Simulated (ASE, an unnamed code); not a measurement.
# How settings change the result for I4/mmm (COD entry) LuAl8Fe4, displaced supercell (78 atoms), part 2 of 3

Aim: see how far forces, energy and pressure of I4/mmm (COD entry) LuAl8Fe4, displaced supercell (78 atoms) move when the settings change, and what each change costs. A setting counts as converged where the r.m.s. difference of forces stays under 1 % of the r.m.s. force.

unnamed code; Kohn-Sham DFT, PBE, PAW (set soft_2), plane waves.

The cell: 6 Lu, 48 Al and 24 Fe. Spin–orbit coupling is left out.

So far. Step 2 (Plane-wave single point): The r.m.s. force component of 0.28 eV/Å and the pressure of -2.4 GPa set the scale for the differences below.

## 3. Functional PBEsol

PBEsol restores the gradient expansion of exchange for slowly varying densities and usually gives shorter bonds in solids than PBE.

This step: Kohn-Sham DFT, PBEsol, PAW (set soft_2), plane waves (unnamed code).

The input, input.yaml:

```yaml
crystal:
  lattice:
    - [8.7256, 0.0, 0.0]
    - [0.0, 8.7256, 0.0]
    - [0.0, 0.0, 15.1323]
  atoms:
    [... the 78 atom lines of step 2 ...]
magnetization:
  spin_polarized: true
kpoints:
  mp_grid: { grid: [2, 2, 1] }
hamiltonian:
  xc: pbesol
scf:
  occupations: { method: fermi_dirac, width: 0.1 }
  lower_state_search: "off"
output:
  forces: true
  stress: true
  populations: true
  dos:
    method: { smearing: { sigma: 0.1 } }
    de: 0.1
    projected: { site_lists: { Al: [Al], Fe: [Fe], Lu: [Lu] } }
  eigenvalues: true
```

On the command line:

```sh
$ dft run input.yaml --threads 4 --pin off --max-ram 8192MiB --backend cpu --events-out ev --progress --plain --runs-dir out
```

Numbers of over 12 decimals in the logs are rounded to 6 here.

What it wrote:

```text
[...]
Crystal: 78 atoms, lattice volume = 1152.114 Å³
Basis set: ecut = 420 eV, 22571 PW (Γ), exchange–correlation on 120×120×216 points (8 copies of the dense FFT grid, shifted against one another)
Bands: 445, of which v1, the nominal top of the filled ones, is band 339 counted from 1 (338 counted from 0)
Symmetry: 1 space group operations
[...]
k-points: 4
[...]
Starting moments: Σ|m| = 55.2 μB on 24 of 78 sites
[...]
SCF iter   1: F=—  HF=-219666.260283 eV  |F-HF|=—  |Δ(HF+E_count)|=         —  Δρ=4.40e-2 (↑3.54e-2 ↓4.40e-2)  dr2=6.96e1  dr2_m=1.18e1  M=35.188 μB ∫|m|=41.505 μB  β_m=0.30  ethr=3.10e-3  ⟨swp⟩=9.6  Hψ=18457  notcnv=0  defer=37
[...]
SCF iter   3: F=—  HF=-219657.211884 eV  |F-HF|=—  |Δ(HF+E_count)|=    3.81e0  Δρ=3.45e-2 (↑2.24e-2 ↓3.45e-2)  dr2=4.26e1  dr2_m=4.29e0  M=33.801 μB ∫|m|=41.198 μB  β_m=0.30  ethr=3.10e-3  ⟨swp⟩=3.0  Hψ=5284  notcnv=0  defer=355
[...]
SCF iter  11: F=—  HF=-219651.840637 eV  |F-HF|=—  |Δ(HF+E_count)|=   1.25e-2  Δρ=2.90e-3 (↑2.33e-3 ↓2.90e-3)  dr2=1.98e-2  dr2_m=6.90e-2  M=32.766 μB ∫|m|=41.102 μB  β_m=0.30  ethr=2.06e-6  ⟨swp⟩=2.0  Hψ=4738  notcnv=0  defer=342
[...]
SCF iter  13: F=—  HF=-219651.904477 eV  |F-HF|=—  |Δ(HF+E_count)|=   5.35e-2  Δρ=6.68e-3 (↑3.53e-3 ↓6.68e-3)  dr2=1.30e0  dr2_m=5.58e-2  M=32.486 μB ∫|m|=40.738 μB  β_m=0.11  ethr=2.06e-6  ⟨swp⟩=2.8  Hψ=6567  notcnv=0  defer=342  recentre
[...]
SCF iter  35: F=—  HF=-219651.866905 eV  |F-HF|=—  |Δ(HF+E_count)|=   1.08e-8  Δρ=2.72e-6 (↑1.73e-6 ↓2.72e-6)  dr2=1.91e-7  dr2_m=1.79e-8  M=31.966 μB ∫|m|=39.903 μB  β_m=0.25  ethr=1.47e-11  ⟨swp⟩=16.5  Hψ=21287  notcnv=0
SCF iter  36: F=-219651.866905 eV  HF=-219651.866905 eV  |F-HF|=7.05e-8  |Δ(HF+E_count)|=   1.41e-8  Δρ=1.81e-6 (↑1.23e-6 ↓1.81e-6)  dr2=7.78e-8  dr2_m=1.14e-8  M=31.966 μB ∫|m|=39.903 μB  ethr=1.47e-11  ⟨swp⟩=2.4  Hψ=10102  notcnv=0
SCF 1 converged in 36 iterations: F = -219651.866905 eV  dr2 = 7.78e-8
[...]
SCF converged after 36 iterations
Magnetization: 31.9661 μB (354.9831 up, 323.0169 down)
Absolute magnetization: 39.9227 μB (∫|ρ↑−ρ↓|, with the PAW one-centre terms)
[...]
Per-site moments (μB) at R_I (Å): [(-0.049505, 1.202532), (-0.043926, 1.178088), (-0.029797, 1.031240), (-0.029110, 1.024603), (-0.032067, 1.043140), [...]
Free energy (F): -219651.866905 eV
[...]
Internal energy: -219650.468867 eV  (E = F + TS)
E sigma→0 (E₀):  -219651.167886 eV
Entropy (-TS):   -1.398038 eV (-17.924 meV/atom)
Fermi energy:    11.632850 eV
[...]
Σ components = -219651.866905   (vs F -219651.866905, Δ=0.00e0)
--- Forces (eV/Å), atoms counted from 1 ---
  atom   1  Lu    -0.32577325     0.02559972    -0.13321030
  atom   2  Lu    -0.23305392    -0.74942048     0.08202695
  atom   3  Al     0.02289184     0.02427114     0.55745318
  atom   4  Al     0.35374701    -0.34986380     0.21379788
[...]
atom  78  Fe    -0.15801723    -0.05969092    -0.18086454
  max |Σ_I F_I| component: 2.59e-5 eV/Å
--- Stress (GPa, compression-positive) ---
       -6.037082      -0.047016       0.091398
       -0.047016      -6.053898      -0.029532
        0.091398      -0.029532      -6.297396
  P = ⅓ Tr σ = -6.1295 GPa (-61.295 kbar)
--- Band table (eV; the first three rows and the last of 8) ---
[...]
--- Löwdin populations: 78 sites ---
  site symbol       q [e]    m [muB]
     0     Lu     24.8607    -0.1081
     1     Lu     24.8502    -0.1036
     2     Al      3.1346    -0.0583
[...]
77     Fe     15.5958     1.5241
  spilling = 0.006854 (of n_electrons = 678.000000)
```

Wall time 6.7 min (4 threads of Arm Neoverse V2, shared host); peak memory 6 GiB; 26 min of CPU time.

Forces differ from the reference by 34 meV/Å r.m.s., 12 % of their size; the pressure by -3.8 GPa.

## 4. Dispersion D3(BJ)+ATM

Semilocal functionals miss long-range dispersion, so a term for it is added. Such a term doesn't depend on the density, so the levels stay.

This step: Kohn-Sham DFT, PBE+D3(BJ) with three-body term, PAW (set soft_2), plane waves (unnamed code).

input.yaml, as its differences from that of step 3:

```diff
@@ -12,3 +12,4 @@
 hamiltonian:
-  xc: pbesol
+  xc: pbe
+  dispersion: d3bjatm
 scf:
@@ -19,5 +20,5 @@
   stress: true
-  populations: true
+  populations: intrinsic
   dos:
-    method: { smearing: { sigma: 0.1 } }
+    method: { smearing: { sigma: 0.08 } }
     de: 0.1
```

What it wrote:

```text
[...]
Crystal: 78 atoms, lattice volume = 1152.114 Å³
Basis set: ecut = 420 eV, 22571 PW (Γ), exchange–correlation on 120×120×216 points (8 copies of the dense FFT grid, shifted against one another)
Bands: 445, of which v1, the nominal top of the filled ones, is band 339 counted from 1 (338 counted from 0)
Symmetry: 1 space group operations
[...]
k-points: 4
[...]
Starting moments: Σ|m| = 55.2 μB on 24 of 78 sites
[...]
SCF iter   1: F=—  HF=-221797.652138 eV  |F-HF|=—  |Δ(HF+E_count)|=         —  Δρ=4.80e-2 (↑3.06e-2 ↓4.80e-2)  dr2=7.60e1  dr2_m=1.18e1  M=35.020 μB ∫|m|=41.401 μB  β_m=0.30  ethr=3.10e-3  ⟨swp⟩=9.4  Hψ=18284  notcnv=0  defer=35
[...]
SCF iter   3: F=—  HF=-221790.220117 eV  |F-HF|=—  |Δ(HF+E_count)|=    2.64e0  Δρ=2.86e-2 (↑2.22e-2 ↓2.86e-2)  dr2=3.29e1  dr2_m=3.81e0  M=34.117 μB ∫|m|=41.818 μB  β_m=0.30  ethr=3.10e-3  ⟨swp⟩=3.0  Hψ=5134  notcnv=0  defer=359
[...]
SCF iter  11: F=—  HF=-221784.805252 eV  |F-HF|=—  |Δ(HF+E_count)|=   1.47e-2  Δρ=2.47e-3 (↑2.33e-3 ↓2.47e-3)  dr2=1.33e-2  dr2_m=5.82e-2  M=33.362 μB ∫|m|=42.157 μB  β_m=0.30  ethr=3.01e-6  ⟨swp⟩=2.0  Hψ=4610  notcnv=0  defer=342
[...]
SCF iter  13: F=—  HF=-221784.852677 eV  |F-HF|=—  |Δ(HF+E_count)|=   3.67e-2  Δρ=5.15e-3 (↑2.79e-3 ↓5.15e-3)  dr2=7.49e-1  dr2_m=3.85e-2  M=33.121 μB ∫|m|=41.860 μB  β_m=0.14  ethr=1.96e-6  ⟨swp⟩=2.5  Hψ=6331  notcnv=0  defer=342  recentre
[...]
SCF iter  36: F=—  HF=-221784.833665 eV  |F-HF|=—  |Δ(HF+E_count)|=   7.28e-8  Δρ=2.13e-6 (↑1.26e-6 ↓2.13e-6)  dr2=1.13e-7  dr2_m=9.78e-9  M=32.694 μB ∫|m|=41.171 μB  β_m=0.21  ethr=1.47e-11  ⟨swp⟩=2.0  Hψ=5970  notcnv=0
SCF iter  37: F=-221784.833665 eV  HF=-221784.833665 eV  |F-HF|=7.28e-9  |Δ(HF+E_count)|=   4.42e-9  Δρ=1.09e-6 (↑8.08e-7 ↓1.09e-6)  dr2=1.64e-8  dr2_m=6.05e-9  M=32.694 μB ∫|m|=41.171 μB  ethr=1.47e-11  ⟨swp⟩=4.0  Hψ=10150  notcnv=0
SCF 1 converged in 37 iterations: F = -221784.833665 eV  dr2 = 1.64e-8
[...]
SCF converged after 37 iterations
Magnetization: 32.6943 μB (355.3472 up, 322.6528 down)
Absolute magnetization: 41.1919 μB (∫|ρ↑−ρ↓|, with the PAW one-centre terms)
[...]
Per-site moments (μB) at R_I (Å): [(-0.052507, 1.202532), (-0.046332, 1.178088), (-0.030920, 1.031240), (-0.030269, 1.024603), (-0.033226, 1.043140), [...]
Free energy (F): -221784.833665 eV
[...]
Internal energy: -221783.455667 eV  (E = F + TS)
E sigma→0 (E₀):  -221784.144666 eV
Entropy (-TS):   -1.377998 eV (-17.667 meV/atom)
Fermi energy:    11.746964 eV
[...]
Σ components = -221784.833665   (vs F -221784.833665, Δ=0.00e0)
--- Forces (eV/Å), atoms counted from 1 ---
  atom   1  Lu    -0.35058959     0.01902684    -0.13310862
  atom   2  Lu    -0.24840581    -0.79046822     0.09232582
  atom   3  Al     0.01798935     0.02443414     0.56539304
  atom   4  Al     0.36492123    -0.36605809     0.21120069
[...]
atom  78  Fe    -0.16161749    -0.05350843    -0.20703312
  max |Σ_I F_I| component: 1.25e-5 eV/Å
--- Stress (GPa, compression-positive) ---
       -5.870683      -0.041357       0.090095
       -0.041357      -5.883474      -0.029348
        0.090095      -0.029348      -5.897984
  P = ⅓ Tr σ = -5.8840 GPa (-58.840 kbar)
--- Band table (eV; the first three rows and the last of 8) ---
[...]
--- intrinsic populations: 78 sites ---
  site symbol       q [e]    m [muB]
     0     Lu     24.8860    -0.1184
     1     Lu     24.8744    -0.1126
     2     Al      3.1735    -0.0595
[...]
77     Fe     15.6920     1.5531
  spilling = 0.000000 (of n_electrons = 678.000000)
```

It took 7.1 min on 4 threads; peak memory 6 GiB; 28 min of CPU time.

Forces differ from the reference by 1.9 meV/Å r.m.s., 0.69 % of their size; the pressure by -3.5 GPa.

## 5. Functional RPBE

This functional strengthens the gradient correction of exchange, which tends to weaken binding against PBE.

This step: Kohn-Sham DFT, RPBE, PAW (set soft_2), plane waves (unnamed code).

input.yaml, the sections that differ from step 4:

```yaml
hamiltonian:
  xc: rpbe
output:
  forces: true
  stress: true
  populations: true
  dos:
    method: { smearing: { sigma: 0.15 } }
    de: 0.1
    projected: { site_lists: { Al: [Al], Fe: [Fe], Lu: [Lu] } }
  eigenvalues: true
# crystal, magnetization, kpoints, scf: as in step 4
```

What it wrote:

```text
[...]
Crystal: 78 atoms, lattice volume = 1152.114 Å³
Basis set: ecut = 420 eV, 22571 PW (Γ), exchange–correlation on 120×120×216 points (8 copies of the dense FFT grid, shifted against one another)
Bands: 445, of which v1, the nominal top of the filled ones, is band 339 counted from 1 (338 counted from 0)
Symmetry: 1 space group operations
[...]
k-points: 4
[...]
Starting moments: Σ|m| = 55.2 μB on 24 of 78 sites
[...]
SCF iter   1: F=—  HF=-222098.822896 eV  |F-HF|=—  |Δ(HF+E_count)|=         —  Δρ=4.85e-2 (↑2.90e-2 ↓4.85e-2)  dr2=7.78e1  dr2_m=1.12e1  M=35.287 μB ∫|m|=41.732 μB  β_m=0.30  ethr=3.10e-3  ⟨swp⟩=9.2  Hψ=18238  notcnv=0  defer=47
[...]
SCF iter   3: F=—  HF=-222092.395776 eV  |F-HF|=—  |Δ(HF+E_count)|=    2.38e0  Δρ=2.86e-2 (↑2.11e-2 ↓2.86e-2)  dr2=3.33e1  dr2_m=3.54e0  M=34.494 μB ∫|m|=42.423 μB  β_m=0.30  ethr=3.10e-3  ⟨swp⟩=3.4  Hψ=4669  notcnv=0  defer=367
[...]
SCF iter  13: F=—  HF=-222087.142896 eV  |F-HF|=—  |Δ(HF+E_count)|=   5.89e-3  Δρ=1.45e-3 (↑1.38e-3 ↓1.45e-3)  dr2=1.40e-3  dr2_m=2.08e-2  M=33.933 μB ∫|m|=43.250 μB  β_m=0.30  ethr=9.12e-7  ⟨swp⟩=2.0  Hψ=5598  notcnv=0  defer=346
[...]
SCF iter  15: F=—  HF=-222087.156458 eV  |F-HF|=—  |Δ(HF+E_count)|=   9.56e-3  Δρ=2.28e-3 (↑1.30e-3 ↓2.28e-3)  dr2=1.32e-1  dr2_m=1.06e-2  M=33.791 μB ∫|m|=43.078 μB  β_m=0.30  ethr=2.06e-7  ⟨swp⟩=2.2  Hψ=6100  notcnv=0  defer=346  recentre
[...]
SCF iter  34: F=—  HF=-222087.154463 eV  |F-HF|=—  |Δ(HF+E_count)|=   3.73e-8  Δρ=2.31e-6 (↑1.34e-6 ↓2.31e-6)  dr2=1.53e-7  dr2_m=6.16e-9  M=33.584 μB ∫|m|=42.726 μB  β_m=0.21  ethr=1.81e-11  ⟨swp⟩=2.0  Hψ=5804  notcnv=0
SCF iter  35: F=-222087.154463 eV  HF=-222087.154463 eV  |F-HF|=7.28e-8  |Δ(HF+E_count)|=   1.40e-9  Δρ=1.54e-6 (↑1.01e-6 ↓1.54e-6)  dr2=7.48e-8  dr2_m=2.87e-9  M=33.584 μB ∫|m|=42.726 μB  ethr=1.47e-11  ⟨swp⟩=4.1  Hψ=11280  notcnv=0
SCF 1 converged in 35 iterations: F = -222087.154463 eV  dr2 = 7.48e-8
[...]
SCF converged after 35 iterations
Magnetization: 33.5844 μB (355.7922 up, 322.2078 down)
Absolute magnetization: 42.7495 μB (∫|ρ↑−ρ↓|, with the PAW one-centre terms)
[...]
Per-site moments (μB) at R_I (Å): [(-0.057541, 1.202532), (-0.050846, 1.178088), (-0.032918, 1.031240), (-0.032226, 1.024603), (-0.035344, 1.043140), [...]
Free energy (F): -222087.154463 eV
[...]
Internal energy: -222085.790418 eV  (E = F + TS)
E sigma→0 (E₀):  -222086.472440 eV
Entropy (-TS):   -1.364045 eV (-17.488 meV/atom)
Fermi energy:    11.865412 eV
[...]
Σ components = -222087.154463   (vs F -222087.154463, Δ=0.00e0)
--- Forces (eV/Å), atoms counted from 1 ---
  atom   1  Lu    -0.37133475     0.01656009    -0.13780111
  atom   2  Lu    -0.26049542    -0.82629308     0.10204647
  atom   3  Al     0.02591544     0.02567332     0.58461344
  atom   4  Al     0.36981185    -0.38258194     0.21454961
[...]
atom  78  Fe    -0.16788476    -0.05371657    -0.22231553
  max |Σ_I F_I| component: 1.20e-5 eV/Å
--- Stress (GPa, compression-positive) ---
        0.726645      -0.036745       0.091561
       -0.036745       0.715123      -0.030020
        0.091561      -0.030020       0.620313
  P = ⅓ Tr σ = 0.6874 GPa (6.874 kbar)
--- Band table (eV; the first three rows and the last of 8) ---
[...]
--- Löwdin populations: 78 sites ---
  site symbol       q [e]    m [muB]
     0     Lu     24.8317    -0.1290
     1     Lu     24.8211    -0.1231
     2     Al      3.1468    -0.0640
[...]
77     Fe     15.5770     1.6159
  spilling = 0.006952 (of n_electrons = 678.000000)
```

Wall time 6.6 min (4 threads); peak memory 6 GiB.

Forces differ from the reference by 24 meV/Å r.m.s., 8.5 % of their size; the pressure by +3.0 GPa.

## 6. Cutoff 200 eV

The basis is cut, and this run measures the price in accuracy. It goes from 420 to 200 eV.

This step: Kohn-Sham DFT, PBE, PAW (set soft_2), plane waves (unnamed code).

input.yaml, as its differences from that of step 5:

```diff
@@ -12,3 +12,3 @@
 hamiltonian:
-  xc: rpbe
+  xc: pbe
 scf:
@@ -19,3 +19,3 @@
   stress: true
-  populations: true
+  populations: intrinsic
   dos:
@@ -25 +25,3 @@
   eigenvalues: true
+basis:
+  ecutwfc: "200 eV"
```

What it wrote:

```text
Warning: basis.ecutwfc = 200 eV is below the records' recommended 420 eV, and the density's cutoff is lower with it unless basis.ecutrho_ratio is high enough to keep the records' density cutoff: compare with a run at a higher cutoff
[...]
Crystal: 78 atoms, lattice volume = 1152.114 Å³
Basis set: ecut = 200 eV, 7407 PW (Γ), exchange–correlation on 90×90×144 points (8 copies of the dense FFT grid, shifted against one another)
Bands: 445, of which v1, the nominal top of the filled ones, is band 339 counted from 1 (338 counted from 0)
Symmetry: 1 space group operations
[...]
k-points: 4
[...]
Starting moments: Σ|m| = 55.2 μB on 24 of 78 sites
[...]
SCF iter   1: F=—  HF=-221392.777990 eV  |F-HF|=—  |Δ(HF+E_count)|=         —  Δρ=1.01e-1 (↑1.01e-1 ↓6.04e-2)  dr2=1.51e2  dr2_m=7.36e0  M=42.282 μB ∫|m|=49.034 μB  β_m=0.30  ethr=3.10e-3  ⟨swp⟩=6.9  Hψ=14127  notcnv=0  defer=14
[...]
SCF iter  34: F=-221313.519991 eV  HF=-221313.519991 eV  |F-HF|=2.15e-8  |Δ(HF+E_count)|=   6.16e-8  Δρ=1.22e-6 (↑6.49e-7 ↓1.22e-6)  dr2=2.62e-8  dr2_m=5.26e-9  M=39.931 μB ∫|m|=50.152 μB  ethr=1.47e-11  ⟨swp⟩=1.0  Hψ=7934  notcnv=0
SCF 1 converged in 34 iterations: F = -221313.519991 eV  dr2 = 2.62e-8
[...]
SCF converged after 34 iterations
Magnetization: 39.9308 μB (358.9654 up, 319.0346 down)
Absolute magnetization: 50.1681 μB (∫|ρ↑−ρ↓|, with the PAW one-centre terms)
[...]
Per-site moments (μB) at R_I (Å): [(-0.061699, 1.202532), (-0.054651, 1.178088), (-0.033229, 1.031240), (-0.032527, 1.024603), (-0.034625, 1.043140), [...]
Free energy (F): -221313.519991 eV
[...]
Internal energy: -221312.038004 eV  (E = F + TS)
E sigma→0 (E₀):  -221312.778998 eV
Entropy (-TS):   -1.481987 eV (-19.000 meV/atom)
Fermi energy:    11.800298 eV
[...]
--- Forces (eV/Å), atoms counted from 1 ---
  atom   1  Lu    -0.46054540    -0.01645949    -0.09012429
  atom   2  Lu    -0.29378775    -0.91607740     0.14251122
  atom   3  Al    -0.06350792     0.05402477     0.64851688
  atom   4  Al     0.47951917    -0.49060426     0.21200458
  atom   5  Al     0.09920269    -0.31330056     0.34206441
  atom   6  Al    -0.83131144     0.37651786    -0.64864819
  atom   7  Al    -0.02977475     0.61649132    -0.15219193
  atom   8  Al    -0.02541695    -0.15323254    -0.06016993
  atom   9  Al     0.10890477     0.15583894    -0.13121715
  atom  10  Al     0.20255765     0.11173829    -0.28336622
  atom  11  Al    -0.23871763     0.06945119    -0.05541387
  atom  12  Al     0.64553460    -0.17663247    -0.18053070
  atom  13  Al    -0.44554305     0.30872547    -0.18256926
  atom  14  Al     0.30043095     0.40776557    -0.56255584
[...]
atom  77  Fe    -0.28313478     0.23694292    -0.23206492
  atom  78  Fe    -0.10640138    -0.12105858     0.47451811
  max |Σ_I F_I| component: 2.75e-4 eV/Å
--- Stress (GPa, compression-positive) ---
        0.050406      -0.072501       0.076705
       -0.072501      -0.024027      -0.004753
        0.076705      -0.004753      -2.383511
  P = ⅓ Tr σ = -0.7857 GPa (-7.857 kbar)
--- Band table (eV; the first three rows and the last of 8) ---
[...]
--- intrinsic populations: 78 sites ---
  site symbol       q [e]    m [muB]
     0     Lu     24.8871    -0.1372
     1     Lu     24.8780    -0.1318
     2     Al      3.1351    -0.0528
[...]
77     Fe     15.7720     1.8804
  spilling = 0.000000 (of n_electrons = 678.000000)
```

The job ended after 2.2 min (4 threads; peak memory 3.6 GiB).

The program notes that the cutoff lies under the one recommended for these potentials.

Forces differ from the reference by 183 meV/Å r.m.s., 65 % of their size; the energy by +5706 meV/atom and the pressure by +1.6 GPa. The magnetic state differs (moment 39.9 against 32.7 μB, single sites by up to 0.4 μB), so this needn't be the setting's effect alone.

## 7. All settings compared

Differences are against the plane-wave reference (Kohn-Sham DFT, PBE, PAW (set soft_2), plane waves), whose r.m.s. force component is 0.282 eV/Å. Energies are set beside the reference only for runs with its functional, potentials and electron count. The program adds a Pulay correction for the finite basis to its stress, so pressure follows the cutoff otherwise than in a code without one. Times are for 4 threads of Arm Neoverse V2, shared host. The reference's time includes ELF and grids, which some other runs skip.

```
                  run  Δ force, r.m.s. (meV/Å)  share of r.m.s. force (%)  Δ energy (meV/atom)  Δ pressure (GPa)  cycles     time  host memory (GiB)  moment (μB)
            reference                        -                          -                    -                 -      37  7.7 min                6.0         32.7
    functional PBEsol                     34.1                       12.1                    -             -3.77      36  6.7 min                6.0         32.0
dispersion D3(BJ)+ATM                     1.93                      0.685                    -             -3.53      37  7.1 min                6.0         32.7
      functional RPBE                     23.9                       8.49                    -              3.04      35  6.6 min                6.0         33.6
      cutoff 200 eV †                      183                       65.0                 5706              1.57      34  2.2 min                3.6         39.9
```

† The run ended on another magnetic state or by a fallback minimiser, so its differences needn't be the setting's alone.

[end of part 2 of 3]

[Logs are printed without paths, hosts, clocks, repeated set-up lines and the standing remarks that a program may print on its own settings, such as how far it seeks lower states.]

[Hosts, paths, dates, database ids (printed as entryN), source tags and the programs' standing remarks are cut or masked in the printed files.]
